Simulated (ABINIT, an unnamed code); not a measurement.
# Do two plane-wave codes agree on RbBr (Pm-3m)?, part 2 of 2

Wanted: a cross-check of GW on RbBr (Pm-3m) between programs and kinds of potentials.

ABINIT 10.8.3.22 (patched build) and the unnamed code; LDA and many-body steps on it, plane waves. Known limits of the many-body steps: not at the basis limit; no spin-orbit coupling; coarse k mesh.

So far. Step 3 (Screening, 4×4×4 mesh, 54 bands, screening to 114.3 eV): Local fields lower ε∞ by 16 %. On a Γ-centred mesh this coarse the value itself is usually too large, while a short band sum pulls it down. Step 4 (ABINIT, norm-conserving, Godby-Needs plasmon pole): The gap on the mesh goes from 3.67 eV to 6.12 eV, a correction of +2.45 eV.

## (6) ABINIT, norm-conserving, contour deformation

This step: G0W0 on LDA, plane waves, norm-conserving pseudopotentials.

Contents of run.abi:

```
acell 3*1.0 Angstrom
rprim 
  4.126077300000 0.000000000000 0.000000000000
  0.000000000000 4.126077300000 0.000000000000
  0.000000000000 0.000000000000 4.126077300000
ntypat 2
znucl 37 35
natom 2
typat 1 2
xred 
  0.000000000000 0.000000000000 0.000000000000
  0.500000000000 0.500000000000 0.500000000000
pp_dirpath "pseudos"
pseudos "Rb.upf, Br.upf"
ecut 18
ngkpt 4 4 4
nshiftk 1
shiftk 0 0 0
kptopt 1
chksymbreak 0
istwfk *1
occopt 1
irdwfk 1
optdriver 4
nband 54
gwcalctyp 2
ecutsigx 18
symsigma 1
nkptgw 2
kptgw 
  0.5000000000 0.5000000000 0.0000000000
  0.0000000000 0.0000000000 0.0000000000
bdgw 
  6 10
  6 11
ecuteps 4.2
irdscr 1
indata_prefix "in"
outdata_prefix "out"
tmpdata_prefix "tmp"
```

Run with:

```
> abinit run.abi > log
```

Numbers of over 12 decimals in the logs are rounded to 6 here.

The log of the run:

```text
.Version 10.8.3.22 of ABINIT. v10.8.2 released Aug 2026.

 Symmetries : space group Pm -3 m (#221); Bravais cP (primitive cubic)
[... echo of the input left out ...]
== DATASET  1 ==================================================================
-   mpi_nproc: 1, omp_nthreads: -1 (-1 if OMP is not activated)

--- !DatasetInfo
iteration_state: {dtset: 1, }
dimensions: {natom: 2, nkpt: 10, mband: 54, nsppol: 1, nspinor: 1, nspden: 1, mpw: 1750, }
cutoff_energies: {ecut:  18.0, pawecutdg:  -1.0, }
electrons: {nelect:   1.60000000E+01, charge:   0.00000000E+00, occopt:   1.00000000E+00, tsmear:   1.00000000E-02, }

 SIGMA: Calculation of the GW corrections

 Based on a program developped by R.W. Godby, V. Olevano, G. Onida, and L. Reining.
 Incorporated in ABINIT by V. Olevano, G.-M. Rignanese, and M. Torrent.
.Using double precision arithmetic ; gwpc =  8

[... cell and pseudopotentials left out ...]
--------------------------------------------------------------------------------

 ==== K-mesh for the wavefunctions ====
 Number of points in the irreducible wedge :    10
[... list of points left out ...]
 Together with 48 symmetry operations and time-reversal symmetry
 yields    64 points in the full Brillouin Zone.

 ==== Q-mesh for screening function ====
 Number of points in the irreducible wedge :    10
[... list of points left out ...]
 Together with 48 symmetry operations and time-reversal symmetry
 yields    64 points in the full Brillouin Zone.

 vcoul_init : cutoff-mode = AUXILIARY_FUNCTION
 q-points for optical limit:   1
     1)      0.000010    0.000020    0.000030
 setmesh: FFT mesh size selected  =    30x   30x   30
          total number of points  =        27000

 Number of electrons calculated from density =   16.0000; Expected =   16.0000
[...]
number of omega for Sigma on real axis              0
 max omega for Sigma on real axis  [eV]           0.00
 zcut for avoiding poles [eV]                     0.10

 EPSILON^-1 parameters (SCR file):
 dimension of the eps^-1 matrix on file            179
 dimension of the eps^-1 matrix used               179
 number of plane-waves for wavefunctions          1743
 number of bands                                    54
 number of q-points in IBZ                          10
 number of frequencies                              24
 number of real frequencies                         16
 number of imag frequencies                          8

 matrix elements of self-energy operator (all in [eV])

 Perturbative Calculation

--- !SelfEnergy_ee
iteration_state: {dtset: 1, }
kpoint     : [   0.500,    0.500,    0.000, ]
spin       : 1
KS_gap     :    4.993
QP_gap     :    7.533
Delta_QP_KS:    2.540
data: !SigmaeeData |
     Band     E0 <VxcDFT>   SigX SigC(E0)      Z dSigC/dE  Sig(E)    E-E0       E
        6  -1.140 -12.018 -16.113   2.395   0.799  -0.252 -13.376  -1.358  -2.498
        6   0.000   0.000   0.000   0.002   0.000   0.000   0.002   0.002   0.002
        7  -1.140 -12.018 -16.113   2.395   0.799  -0.252 -13.376  -1.358  -2.498
[...]
--- !SelfEnergy_ee
iteration_state: {dtset: 1, }
kpoint     : [   0.000,    0.000,    0.000, ]
spin       : 1
KS_gap     :    3.832
QP_gap     :    6.261
Delta_QP_KS:    2.429
data: !SigmaeeData |
     Band     E0 <VxcDFT>   SigX SigC(E0)      Z dSigC/dE  Sig(E)    E-E0       E
[...]
11   5.256  -7.801  -3.306  -2.856   0.849  -0.177  -6.409   1.392   6.648
       11   0.000   0.000   0.000  -0.000   0.000   0.000  -0.000  -0.000  -0.000

== END DATASET(S) ==============================================================
================================================================================

 -outvars: echo values of variables after computation  --------
           etotal      0.0000000000E+00
            nband          54
             nkpt          10
          spgroup         221
 [... the other variables as echoed above ...]

 Calculation completed.
```

This step gave:

```
G0W0 gap on the points computed              : 6.083 eV
starting gap on the mesh                     : 3.673 eV
k of the valence top                         : 0.5, 0.5, 0
k of the conduction bottom                   : 0, 0, 0
Z at the valence top                         : 0.797
Z at the conduction bottom                   : 0.851
least direct G0W0 gap on the computed points : 6.26 eV
```

Against G0W0 in ABINIT (4×4×4 mesh, 54 bands, screening to 114.3 eV, Godby-Needs plasmon pole), the gap moves by −0.039 eV.

## (7) the unnamed code, norm-conserving, Godby-Needs plasmon pole

This step: unnamed code; G0W0 on LDA, plane waves, norm-conserving pseudopotentials.

G0W0 replaces the xc potential by the self-energy, built once from these orbitals. Only a window of levels is corrected, while the sums run over the empty bands that the input names.

Contents of input.yaml:

```yaml
crystal:
  lattice:
    - [4.1260773, 0.0, 0.0]
    - [0.0, 4.1260773, 0.0]
    - [0.0, 0.0, 4.1260773]
  atoms:
    - { symbol: Rb, position: [0.0, 0.0, 0.0] }
    - { symbol: Br, position: [0.5, 0.5, 0.5] }
kpoints:
  mp_grid: { grid: [4, 4, 4] }
hamiltonian:
  xc: lda
  pseudopotentials: { kind: nc, accuracy: standard }
scf:
  occupations: { method: fixed }
gw:
  n_empty_bands: 46
  ecut_chi: 114.29
  qp_bands: [v2, c2]
  qp_kpoints: [[0.5, 0.5, 0.0], [0.0, 0.0, 0.0]]
  screening: { model: godby_needs }
  pair_densities: pseudo
  plasmon_pole_fit_frequency: 17.7219
basis:
  ecutwfc: 489.8
```

Run with:

```
> dft run input.yaml --threads 1 --pin off --max-ram 1382MiB --backend cpu --events-out ev --progress --plain --runs-dir out
```

The log of the run:

```text
Warning: basis.ecutwfc = 489.8 eV is below the records' recommended 598.650497 eV, and the density's cutoff is lower with it unless basis.ecutrho_ratio is high enough to keep the records' density cutoff: compare with a run at a higher cutoff
Engine: dft, aarch64-unknown-linux-gnu
Pseudopotentials: kind: nc
Pseudopotential: Rb, nc, valence charge 9, recommended cutoff 571.439111 eV (normal), Rb.nc.paw (PseudoDojo's, or run here from an input of PseudoDojo's; its table is named by hamiltonian.pseudopotentials.accuracy)
Pseudopotential: Br, nc, valence charge 7, recommended cutoff 598.650497 eV (normal), Br.nc.paw (PseudoDojo's, or run here from an input of PseudoDojo's; its table is named by hamiltonian.pseudopotentials.accuracy)
Functional definition: SPW92
  exchange = slater_x
  correlation = pw_c
Crystal: 2 atoms, lattice volume = 70.244 Å³
Basis set: ecut = 489.8 eV, 1743 PW (Γ)
Bands: 12, of which v1, the nominal top of the filled ones, is band 8 counted from 1 (7 counted from 0)
Symmetry: 48 space group operations
Space group: Pm-3m (ITA 221), of the structure as read, at distance tolerance 4.1e-5 Å
k-points: 10 of 64
Non-local potential: Rb, projectors of the file, l = 0: 2, l = 1: 2, l = 2: 2
Non-local potential: Br, projectors of the file, l = 0: 2, l = 1: 2, l = 2: 2
Initial density: superposition of atomic densities (chi_scale 0.1, normalization cell, long waves kept (reshape's long-wave potential 0.00 eV rms))
Initial wavefunctions: pseudopotential atomic-orbital guess
Functional: x = slater, c = lda
SCF iter   1: F=—  HF=-1171.131102 eV  |F-HF|=—  |Δ(HF+E_count)|=         —  Δρ=3.18e-2  dr2=1.40e0  ethr=3.10e-3  ⟨swp⟩=5.4  Hψ=715  notcnv=0  defer=6
preconditioner: auto → none  [insulator: Δε(μ)=2.563 eV  Ē_g=13.030 eV  n_scr=6 (ndim 8)  ℏωp=16.6 eV  f_vac=0.000  ε∞_Penn≈2.6]
SCF iter   2: F=—  HF=-1170.552609 eV  |F-HF|=—  |Δ(HF+E_count)|=   5.78e-1  Δρ=7.49e-3  dr2=5.85e-2  ethr=3.10e-3  ⟨swp⟩=3.1  Hψ=336  notcnv=0  defer=9
SCF iter   3: F=—  HF=-1170.538920 eV  |F-HF|=—  |Δ(HF+E_count)|=   1.37e-2  Δρ=3.04e-3  dr2=6.03e-3  ethr=3.65e-4  ⟨swp⟩=2.1  Hψ=172  notcnv=0  defer=17
SCF iter   4: F=—  HF=-1170.538946 eV  |F-HF|=—  |Δ(HF+E_count)|=   2.57e-5  Δρ=7.28e-4  dr2=2.77e-4  ethr=3.77e-5  ⟨swp⟩=2.8  Hψ=178  notcnv=0  defer=17
SCF iter   5: F=—  HF=-1170.539024 eV  |F-HF|=—  |Δ(HF+E_count)|=   7.89e-5  Δρ=4.07e-5  dr2=1.54e-6  ethr=1.73e-6  ⟨swp⟩=2.7  Hψ=180  notcnv=0  defer=17
SCF iter   6: F=-1170.539025 eV  HF=-1170.539025 eV  |F-HF|=3.85e-8  |Δ(HF+E_count)|=   7.37e-7  Δρ=9.11e-6  dr2=6.29e-8  ethr=6.25e-10  ⟨swp⟩=7.2  Hψ=722  notcnv=0
SCF 1 converged in 6 iterations: F = -1170.539025 eV  dr2 = 6.29e-8
NSCF: frozen V_eff on 10 k-points
G₀W₀ screening: q 1/10
[... further progress lines ...]
SCF converged after 6 iterations
Free energy (F): -1170.539025 eV
Harris-Foulkes:  -1170.539025 eV  (|F-HF|=3.85e-8)
Internal energy: -1170.539025 eV  (E = F + TS)
E sigma→0 (E₀):  -1170.539025 eV
Fermi energy:    2.506549 eV
--- Per-component energies (eV) ---
  E_band       = -94.520198
  E_kinetic    = 317.310752
  E_local      = -532.212780  (includes V_loc(G=0)·N_el)
  E_nonlocal   = 30.098457
  E_hartree    = 166.797259
  E_xc         = -332.590861
  E_vxc        = -243.316110  (∫ρ·V_xc dr)
  E_ewald      = -819.941851
  E_smearing   = -0.000000  (= −TS)
  E_closure    = 0.000000  (closes the sum)
  Σ components = -1170.539025   (vs F -1170.539025, Δ=0.00e0)
--- Band table (eV; the first three rows and the last of 10) ---
  k-point 0: bands = [... 4 lower, -6.5054, 2.3476, 2.3476, 2.3476, 6.1761, 7.8209, 7.8209, 12.3255]
  k-point 1: bands = [... 4 lower, -6.4804, 1.3890, 2.3087, 2.3087, 7.5054, 8.2821, 9.0392, 12.0910]
  k-point 2: bands = [... 4 lower, -6.4550, 0.7056, 2.2673, 2.2673, 9.1224, 9.2738, 9.8417, 10.9951]
  k-point 9: bands = [... 4 lower, -6.7439, 1.1222, 1.1222, 1.1222, 10.4510, 10.4510, 10.4510, 11.6775]
--- G₀W₀: ω_p = 17.7219 eV, 64 q-points, 46 empty bands' worth ---
  eigenvalues of the whole cell's RPA ε∞ on this k-mesh (on a slab, of 1 + 4πα/V) = 2.8561, 2.8561, 2.8561; static W/v taken at q = 0 is 0.350122
  GN-PPA: 765438/2456299 pairs with Re ω̃² < 0 across q-mesh
  bands read: the sum over 54 bands ends inside a degenerate multiplet in 3 slots, whose members it reads at an even weight; the widest, k=9: bands 54 to 56 (counted from 1) at 1/3 each
    ik  band        ε_KS         Σx   Σc(E_QP)       V_xc       Z   E_QP_lin       E_QP  E_QP is
     0     7      2.3476   -16.5493     2.6231   -12.6603  0.8063     1.0683     1.0818  root
     0     8      2.3476   -16.5493     2.6231   -12.6603  0.8063     1.0683     1.0818  root
     0     9      6.1761    -3.6315    -3.1393    -7.9551  0.8559     7.3683     7.3603  root
     0    10      7.8209    -3.3069    -3.1329    -7.8012  0.8560     9.1940     9.1823  root
     5     7      1.4277   -16.1716     2.7715   -12.0169  0.8030     0.0239     0.0445  root
     5     8      2.5065   -16.6170     2.6137   -12.7553  0.8062     1.2457     1.2586  root
     5     9      7.4958    -3.2823    -3.1695    -7.7562  0.8564     8.8106     8.8002  root
     5    10      8.4600    -3.7528    -3.1842    -8.3944  0.8542     9.9306     9.9175  root
```

The job ended after 5.6 s (1 thread; peak memory 0.33 GiB).

Numbers from this step:

| Item | Value |
| --- | --- |
| G0W0 gap on the points computed | 6.102 eV |
| starting gap on the mesh | 3.670 eV |
| Z at the valence top | 0.8062 |
| Z at the conduction bottom | 0.8559 |
| k of the valence top | 0, -0.5, -0.5 |
| k of the conduction bottom | 0, 0, 0 |
| gap by the linearised equation | 6.123 eV |

Against G0W0 in ABINIT (4×4×4 mesh, 54 bands, screening to 114.3 eV, Godby-Needs plasmon pole), the gap moves by −0.020 eV.

## (8) the unnamed code, PAW, contour deformation

This step: G0W0 on LDA, plane waves, PAW.

input.yaml, the sections that differ from step 7:

```yaml
hamiltonian:
  xc: lda
gw:
  n_empty_bands: 46
  ecut_chi: 114.29
  qp_bands: [v2, c2]
  qp_kpoints: [[0.5, 0.5, 0.0], [0.0, 0.0, 0.0]]
  screening: { model: contour_deformation }
# crystal, kpoints, scf: as in step 7
# basis: removed
```

The log of the run:

```text
[...]
Crystal: 2 atoms, lattice volume = 70.244 Å³
Basis set: ecut = 420 eV, 1357 PW (Γ)
Bands: 12, of which v1, the nominal top of the filled ones, is band 8 counted from 1 (7 counted from 0)
Symmetry: 48 space group operations
[...]
k-points: 10 of 64
[...]
SCF iter   1: F=—  HF=-5868.071793 eV  |F-HF|=—  |Δ(HF+E_count)|=         —  Δρ=4.32e-3  dr2=8.99e-3  ethr=1.77e-3  ⟨swp⟩=6.1  Hψ=686  notcnv=0  defer=16
[...]
SCF iter   6: F=-5868.069891 eV  HF=-5868.069891 eV  |F-HF|=1.73e-9  |Δ(HF+E_count)|=   1.75e-9  Δρ=2.17e-6  dr2=3.24e-9  ethr=2.08e-10  ⟨swp⟩=3.6  Hψ=612  notcnv=0
SCF 1 converged in 6 iterations: F = -5868.069891 eV  dr2 = 3.24e-9
[...]
NSCF: frozen V_eff on 10 k-points
G₀W₀ screening: q 1/10
[... further progress lines ...]
SCF converged after 6 iterations
Free energy (F): -5868.069891 eV
[...]
Internal energy: -5868.069891 eV  (E = F + TS)
E sigma→0 (E₀):  -5868.069891 eV
Fermi energy:    2.450189 eV
[...]
--- Band table (eV; the first three rows and the last of 10) ---
  k-point 0: bands = [... 4 lower, -6.5552, 2.2924, 2.2924, 2.2924, 6.1213, 7.7636, 7.7636, 12.2682]
  k-point 1: bands = [... 4 lower, -6.5300, 1.3336, 2.2538, 2.2538, 7.4509, 8.2240, 8.9817, 12.0317]
  k-point 2: bands = [... 4 lower, -6.5045, 0.6499, 2.2125, 2.2125, 9.0640, 9.2198, 9.7868, 10.9247]
  k-point 9: bands = [... 4 lower, -6.7941, 1.0667, 1.0667, 1.0667, 10.3936, 10.3936, 10.3936, 11.6226]
--- G₀W₀: contour deformation, 5 samples at zero and on the imaginary axis and 1 off it, 64 q-points, 46 empty bands' worth ---
[...]
0     7      2.2924   -19.4523     2.5924   -15.8848  0.7948     1.3045     1.3173  root
     0     8      2.2924   -19.4523     2.5924   -15.8848  0.7948     1.3045     1.3173  root
     0     9      6.1213    -5.2287    -3.1599    -9.7139  0.8497     7.4629     7.4466  root
     0    10      7.7636    -3.7725    -3.1848    -8.3278  0.8474     9.1541     9.1341  root
     5     7      1.3723   -18.7264     2.7577   -14.8510  0.7877     0.2347     0.2546  root
     5     8      2.4502   -19.5587     2.5812   -16.0234  0.7951     1.4841     1.4961  root
     5     9      7.4385    -4.0244    -3.2091    -8.5783  0.8485     8.8018     8.7832  root
     5    10      8.4041    -4.7074    -3.2416    -9.4636  0.8453     9.9435     9.9187  root
```

The job ended after 6.1 s (1 thread; peak memory 0.28 GiB).

This step gave:

```yaml
g0w0_gap_on_the_points_computed: 5.951 eV
starting_gap_on_the_mesh: 3.671 eV
z_at_the_valence_top: 0.7951
z_at_the_conduction_bottom: 0.8497
k_of_the_valence_top: 0, -0.5, -0.5
k_of_the_conduction_bottom: 0, 0, 0
gap_by_the_linearised_equation: 5.979 eV
```

Against G0W0 in ABINIT (4×4×4 mesh, 54 bands, screening to 114.3 eV, contour deformation), the gap moves by −0.132 eV.

## (9) the unnamed code, norm-conserving, contour deformation

This step: G0W0 on LDA, plane waves, norm-conserving pseudopotentials.

Changes to input.yaml since step 8:

```diff
@@ -12,2 +12,3 @@
   xc: lda
+  pseudopotentials: { kind: nc, accuracy: standard }
 scf:
@@ -20 +21,4 @@
   screening: { model: contour_deformation }
+  pair_densities: pseudo
+basis:
+  ecutwfc: 489.8
```

The log of the run:

```text
[...]
Crystal: 2 atoms, lattice volume = 70.244 Å³
Basis set: ecut = 489.8 eV, 1743 PW (Γ)
Bands: 12, of which v1, the nominal top of the filled ones, is band 8 counted from 1 (7 counted from 0)
Symmetry: 48 space group operations
[...]
k-points: 10 of 64
[...]
0     9      6.1761    -3.6315    -3.1539    -7.9551  0.8495     7.3582     7.3457  root
     0    10      7.8209    -3.3069    -3.1427    -7.8012  0.8478     9.1919     9.1725  root
     5     7      1.4277   -16.1716     2.8102   -12.0169  0.7869     0.0535     0.0831  root
     5     8      2.5065   -16.6170     2.6363   -12.7553  0.7940     1.2607     1.2812  root
     5     9      7.4958    -3.2823    -3.1800    -7.7562  0.8487     8.8068     8.7897  root
     5    10      8.4600    -3.7528    -3.2025    -8.3944  0.8456     9.9212     9.8991  root
[key lines of the parts left out:]
SCF converged after 6 iterations
Free energy (F): -1170.539025 eV
Fermi energy:    2.506549 eV
```

It took 5.6 s on 1 thread; peak memory 0.25 GiB.

Numbers from this step:

```yaml
g0w0_gap_on_the_points_computed: 6.065 eV
starting_gap_on_the_mesh: 3.670 eV
k_of_the_valence_top: 0, -0.5, -0.5
k_of_the_conduction_bottom: 0, 0, 0
gap_by_the_linearised_equation: 6.097 eV
```

Against G0W0 in ABINIT (4×4×4 mesh, 54 bands, screening to 114.3 eV, contour deformation), the gap moves by −0.018 eV.

## (10) Side by side

Times are wall times on the hardware named with each run, good to a factor of about two.

| run | mesh | bands | screening cutoff (eV) | DFT gap (eV) | gap on the mesh (eV) | direct (eV) | ε∞ used | time |
| --- | --- | --- | --- | --- | --- | --- | --- | --- |
| ABINIT, norm-conserving, Godby-Needs plasmon pole | 4×4×4 | 54 | 114.3 | 3.673 | 6.122 | 6.298 | 2.85 | - |
| ABINIT, norm-conserving, contour deformation | 4×4×4 | 54 | 114.3 | 3.673 | 6.083 | 6.260 | 2.86 | - |
| unnamed code, norm-conserving, Godby-Needs plasmon pole | 4×4×4 | 54 | 114.29 | 3.670 | 6.102 | - | 2.86 | 5.6 s |
| unnamed code, PAW, contour deformation | 4×4×4 | 54 | 114.29 | 3.671 | 5.951 | - | 2.86 | 6.1 s |
| unnamed code, norm-conserving, contour deformation | 4×4×4 | 54 | 114.29 | 3.670 | 6.065 | - | 2.86 | 5.6 s |

## (11) Summary of results

| Item | Value |
| --- | --- |
| ABINIT, norm-conserving, Godby-Needs plasmon pole | 6.122 eV |
| ABINIT, norm-conserving, contour deformation | 6.083 eV |
| unnamed code, norm-conserving, Godby-Needs plasmon pole | 6.102 eV |
| unnamed code, PAW, contour deformation | 5.951 eV |
| unnamed code, norm-conserving, contour deformation | 6.065 eV |
| known limits | not at the basis limit; no spin-orbit coupling; coarse k mesh |

**Reading.** The unnamed code, norm-conserving, Godby-Needs plasmon pole lies −0.020 eV from ABINIT, norm-conserving, Godby-Needs plasmon pole; the starts differ by −0.003 eV and the shifts by −0.017 eV. The unnamed code solves the quasiparticle equation for its root while ABINIT linearises it; linearised, the unnamed code gives 6.123 eV, +0.001 eV from ABINIT. The unnamed code, PAW, contour deformation lies −0.132 eV from ABINIT, norm-conserving, contour deformation; the starts differ by −0.002 eV and the shifts by −0.131 eV. The unnamed code solves the quasiparticle equation for its root while ABINIT linearises it; linearised, the unnamed code gives 5.979 eV, −0.104 eV from ABINIT. The unnamed code, norm-conserving, contour deformation lies −0.018 eV from ABINIT, norm-conserving, contour deformation; the starts differ by −0.003 eV and the shifts by −0.015 eV. The unnamed code solves the quasiparticle equation for its root while ABINIT linearises it; linearised, the unnamed code gives 6.098 eV, +0.014 eV from ABINIT. Rows with PAW differ in potentials and in the treatment of core-valence exchange; only pairs with norm-conserving files and the same frequency model test the programs themselves. The unnamed code builds its density on the GW mesh itself and its time holds the whole chain; ABINIT read a density from a denser mesh. Bands and cutoff are finite, so the gap is not at the basis limit. The miss can reach some tenths of an eV and take either sign; the mesh is an error of its own. In the G0W0 runs levels were corrected at 2 k points alone, so a gap called «on the mesh» is the least over those, and an edge elsewhere would be missed. The 4×4×4 mesh is coarse for this cell (its supercell is 17 Å along the shortest edge). The RPA ε∞ on it, from the LDA start, is 2.86; such meshes misread the long-range screening, most where the gap is narrow. The many-body steps are scalar-relativistic: spin-orbit coupling is not in them.

[Paths, hosts, dates, memory and timing lines, banners, echoed tables and standing remarks are left out of the program output.]

[Logs are printed without paths, hosts, clocks, repeated set-up lines and the standing remarks that a program may print on its own settings, such as how far it seeks lower states.]

[Runs of the session that timed out or met a known fault of the program may be left out.]

[Hosts, paths, dates, database ids (printed as entryN), source tags and the programs' standing remarks are cut or masked in the printed files.]

[G0W0 gaps are taken among the corrected bands and points alone; a level outside them can change the order at an edge.]

[Where the unnamed code stands beside ABINIT at settings called matched, ABINIT's density can come from a denser mesh and the files from another edition; pairs whose starting gaps differed by over 0.03 eV were left out, so agreement reads better than it is.]
